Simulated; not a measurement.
# HgSe (F-43m): phonons and vibrational spectra

Aim: the phonons of HgSe (F-43m) at a cell relaxed beforehand at this level. After the zone centre comes a 4×4×4 q mesh on a 12×12×12 k mesh.

Program: an electronic-structure code. Level of theory: DFT PBEsol, scalar-relativistic, plane waves, PAW; PAW set soft_1. Results are calculated unless marked as measured.

## Step 1: Set-up

The structure is cubic, space group F-43m (No. 216). The conventional cell has a = 6.133 Å, b = 6.133 Å, c = 6.133 Å, α = 90.00°, β = 90.00°, γ = 90.00°. Nearest to Hg lie 4 Se at 2.66 Å. Nearest to Se lie 4 Hg at 2.66 Å. Farther neighbours and most contacts between anions are not listed.

## Step 2: Zone-centre response

The cell comes from relaxations at this level that are not shown. The zone centre comes first: it holds the modes that light can see, as far as symmetry allows. No field response is asked, since the mesh shows no gap.

input.yaml reads:

```yaml
crystal:
  lattice:
    - [0.0, 3.0663156593, 3.0663156593]
    - [3.0663156593, 0.0, 3.0663156593]
    - [3.0663156593, 3.0663156593, 0.0]
  atoms:
    - { symbol: Hg, position: [0.0, 0.0, 0.0] }
    - { symbol: Se, position: [0.25, 0.25, 0.25] }
kpoints:
  mp_grid: { grid: [12, 12, 12] }
hamiltonian:
  xc: pbesol
  pseudopotentials: { kind: paw, paw: { folder: soft_1 }, xc_functional: pbe }
scf:
  occupations: { method: methfessel_paxton, width: 0.2 }
output:
  eigenvalues: true
phonons:
  method: dfpt
```

On the command line:

```
$ dft run input.yaml --threads 4 --pin off --max-ram 10240MiB --backend cpu --events-out ev --progress --plain --runs-dir out
```

Numbers of over 12 decimals in the logs are rounded to 6 here.

The log of the run:

```text
zone centre: on kpoints.mp_grid the ground state, and the responses unless they are solved on pairs of k-points, stand on 163 of the mesh's 1728 k-points, reduced under 8 symmetry operations, with k and −k counted as one. Each operation leaves every solved displacement unchanged or reverses it
Engine: dft, aarch64-unknown-linux-gnu
Pseudopotentials: kind: paw
Pseudopotential: Hg, paw, valence charge 20, recommended cutoff 420 eV (normal), soft_1/Hg.paw
Pseudopotential: Se, paw, valence charge 16, recommended cutoff 420 eV (normal), soft_1/Se.paw
Functional definition: PBEsol
  exchange = pbesol_x
  correlation = pbesol_c
Crystal: 2 atoms, lattice volume = 57.661 Å³
Basis set: ecut = 420 eV, 1139 PW (Γ), exchange–correlation on 60×60×60 points (8 copies of the dense FFT grid, shifted against one another)
Bands: 22, of which v1, the nominal top of the filled ones, is band 18 counted from 1 (17 counted from 0)
Symmetry: 24 space group operations
k-points: 163 of 1728 (irreducible under 8 space group operations, time reversal used)
Non-local potential: Hg, projectors of the file, l = 0: 3, l = 1: 2, l = 2: 2, l = 3: 1
Non-local potential: Se, projectors of the file, l = 0: 2, l = 1: 2, l = 2: 3, l = 3: 1
PAW form: soft (Blöchl's): semilocal exchange-correlation on the pseudo side does not see the compensation charge
PAW frozen core: Hg, regenerated for the run's functional, and the local potential with it (the file was generated under x = pbe(κ = 0.804, μ = 0.219515), c = pbe(β = 0.066725))
PAW frozen core: Se, regenerated for the run's functional, and the local potential with it (the file was generated under x = pbe(κ = 0.804, μ = 0.219515), c = pbe(β = 0.066725))
PAW one-centre angular grid: Hg, 590 points (default); XC on 64 Gauss nodes
PAW one-centre angular grid: Se, 590 points (default); XC on 64 Gauss nodes
Initial density: superposition of atomic densities (chi_scale 0.1, normalization cell, long waves kept (reshape's long-wave potential 0.00 eV rms))
Initial wavefunctions: pseudopotential atomic-orbital guess
Functional: x = pbesol(κ = 0.804, μ = 0.123457), c = pbesol(β = 0.046)
SCF iter   1: F=—  HF=-19094.759547 eV  |F-HF|=—  |Δ(HF+E_count)|=         —  Δρ=3.00e-2  dr2=4.34e-1  ethr=3.10e-3  ⟨swp⟩=5.0  Hψ=14771  notcnv=0
preconditioner: auto → none  [insulator: Δε(μ)=0.298 eV  Ē_g=11.306 eV  σ=0.200 eV  W_gap=0.74  n_scr=14 (ndim 8)  ℏωp=20.7 eV  f_vac=0.184  D(μ)=0.06/eV (n_scr^D=0)  ε∞_Penn≈4.4]
SCF iter   2: F=—  HF=-19094.621956 eV  |F-HF|=—  |Δ(HF+E_count)|=   1.38e-1  S|Δr|=    0.00e0  Δρ=1.38e-2  dr2=8.95e-2  ethr=1.21e-3  ⟨swp⟩=2.0  Hψ=7012  notcnv=0
SCF iter   3: F=—  HF=-19094.599622 eV  |F-HF|=—  |Δ(HF+E_count)|=   2.23e-2  S|Δr|=    0.00e0  Δρ=6.35e-3  dr2=1.21e-2  ethr=2.49e-4  ⟨swp⟩=2.6  Hψ=6741  notcnv=0
SCF iter   4: F=—  HF=-19094.597277 eV  |F-HF|=—  |Δ(HF+E_count)|=   2.34e-3  S|Δr|=    0.00e0  Δρ=2.64e-3  dr2=2.31e-3  ethr=3.36e-5  ⟨swp⟩=2.4  Hψ=6098  notcnv=0
SCF iter   5: F=—  HF=-19094.596777 eV  |F-HF|=—  |Δ(HF+E_count)|=   5.00e-4  S|Δr|=    0.00e0  Δρ=5.50e-4  dr2=7.37e-5  ethr=6.41e-6  ⟨swp⟩=2.0  Hψ=5054  notcnv=0
SCF iter   6: F=—  HF=-19094.596783 eV  |F-HF|=—  |Δ(HF+E_count)|=   5.39e-6  S|Δr|=    0.00e0  Δρ=7.49e-5  dr2=1.40e-6  ethr=2.05e-7  ⟨swp⟩=2.4  Hψ=6427  notcnv=0
SCF iter   7: F=—  HF=-19094.596781 eV  |F-HF|=—  |Δ(HF+E_count)|=   1.44e-6  S|Δr|=    0.00e0  Δρ=6.02e-6  dr2=1.12e-8  ethr=3.88e-9  ⟨swp⟩=2.0  Hψ=6124  notcnv=0
SCF iter   8: F=—  HF=-19094.596781 eV  |F-HF|=—  |Δ(HF+E_count)|=   5.79e-9  S|Δr|=    0.00e0  Δρ=9.28e-7  dr2=2.90e-10  ethr=3.11e-11  ⟨swp⟩=2.0  Hψ=6378  notcnv=0
SCF iter   9: F=-19094.596781 eV  HF=-19094.596781 eV  |F-HF|=1.46e-11  |Δ(HF+E_count)|=  6.66e-10  S|Δr|=    0.00e0  Δρ=8.06e-8  dr2=5.64e-12  ethr=1.00e-12  ⟨swp⟩=4.7  Hψ=18572  notcnv=0
SCF 1 converged in 9 iterations: F = -19094.596781 eV  dr2 = 5.64e-12
  greatest PAW one-centre occupation: 1.000 electrons in one spin orbital (limit 2), on the Hg atom at site 0 (counted from 0), in its partial waves of l = 0
DFPT response loops at Γ: preconditioner auto → none (partly filled bands, converged f_vac=0.192); β = 0.50; Broyden in place of MSR1
SCF converged after 9 iterations
Stability not checked: this state was not tested for a lower state beside it, because cold or Methfessel-Paxton smearing, or corrected tetrahedra, fill the levels in a way that the test cannot read (fill_not_monotonic; see scf.lower_state_search)
Free energy (F): -19094.596781 eV
Harris-Foulkes:  -19094.596781 eV  (|F-HF|=1.46e-11)
Internal energy: -19094.597558 eV  (E = F + TS)
E sigma→0 (E₀):  -19094.596975 eV
Entropy (-TS):   0.000777 eV (0.388 meV/atom)
Fermi energy:    8.181989 eV
Step filling:    the computed levels leave a gap of 0.0000 eV = 0.0 smearing widths at the electron count; against every level under it full and every level over it empty, smearing changes F+E_penalty+E_count by +0.258 meV and its σ→0 estimate by +0.064 meV
--- Per-component energies (eV) ---
  E_band       = -894.375490
  E_kinetic    = 685.060426
  E_local      = -6050.275941  (includes V_loc(G=0)·N_el)
  E_nonlocal   = -265.737325
  E_hartree    = 2860.555302
  E_xc         = -292.542639
  E_vxc        = -338.091371  (∫ρ·V_xc dr)
  E_paw        = -11899.382732  (= ΣΔE_a)
  E_vpaw       = -646.441792  (= ΣTr[D̂ρ^β])
  E_aug_tail   = 0.000021  (compensation charges beyond the density's cutoff)
  E_ewald      = -4133.611832
  E_core_change = 1.337162  (= ΣΔE_core)
  E_smearing   = 0.000777  (= −TS)
  E_closure    = -0.000000  (closes the sum)
  Σ components = -19094.596781   (vs F -19094.596781, Δ=0.00e0)
--- Band table (eV; the first three rows and the last of 163) ---
  k-point 0: bands = [... 14 lower, 1.8253, 7.0702, 8.1335, 8.1335, 8.1335, 13.5955, 13.5955, 13.5955]
  k-point 1: bands = [... 14 lower, 1.8240, 6.6258, 8.0627, 8.0627, 8.4573, 13.3659, 13.6953, 13.6953]
  k-point 2: bands = [... 14 lower, 1.8228, 5.8083, 7.8776, 7.8776, 8.8863, 13.1594, 13.9373, 13.9373]
  k-point 162: bands = [... 14 lower, 2.4013, 2.9405, 5.4893, 5.7853, 11.6455, 13.1813, 14.1063, 15.4808]
--- Phonons (Γ-DFPT): 2 representative perturbations + reference, on 163 of 1728 k-points (Σ response iterations 6) ---
  k mesh reduced under 8 symmetry operations, with k and −k counted as one. Each operation leaves every solved displacement unchanged or reverses it
  ASR residual: 2.572e-5 → 0.000e0 eV/Å²; symmetrization residual: 3.174e-6 eV/Å²
  ASR residual per site (eV/Å²): 2.57e-5 1.01e-5
  Γ frequencies (cm⁻¹): 0.00 0.00 0.00 124.15 124.15 124.15
  non-analytic LO–TO correction: not included (Born effective charges unavailable; polar crystals: no LO–TO splitting at Γ)
```

The job ended after 20 s (4 threads of Arm Neoverse V1, shared host; peak memory 0.8 GiB).

Reading the cycles: dr2 is the Hartree energy of the density residual (eV), the measure of convergence; HF is the Harris–Foulkes estimate of the energy, which meets the free energy F at convergence.

Numbers from this step:

- volume per atom: 28.83 Å³
- gap on the k-mesh: 0 eV
- sum-rule residual before enforcement: 2.57e-5 eV/Å²
- point group: -43m
- highest optical mode at the zone centre (no LO-TO term): 124.2 cm⁻¹
- lowest optical zone-centre mode: 124.2 cm⁻¹

Patterns of degenerate modes are one choice out of their space. The modes at Γ (shares of kinetic energy by element, %):

```tsv
mode	frequency (cm⁻¹)	symmetry	Hg %	Se %
1	0.0	acoustic	72	28
2	0.0	acoustic	72	28
3	0.0	acoustic	72	28
4	124.2	T2	28	72
5	124.2	T2	28	72
6	124.2	T2	28	72
```

Displacements in mode 6 (124.2 cm⁻¹), the largest set to 1:
```
Hg1  0.00 -0.39  0.00
Se2  0.00  1.00  0.00
```

Before it was imposed, the acoustic sum rule was missed by 2.6e-5 eV/Å². Small misses are needed for a sound result but don't prove that mesh and cutoff are converged. The lowest optical mode is real, 124 cm⁻¹.

[end of part 1 of 2]

[Logs are printed without paths, hosts, clocks, repeated set-up lines and the standing remarks that a program may print on its own settings, such as how far it seeks lower states.]

[Hosts, paths, dates, database ids (printed as entryN), source tags and the programs' standing remarks are cut or masked in the printed files.]
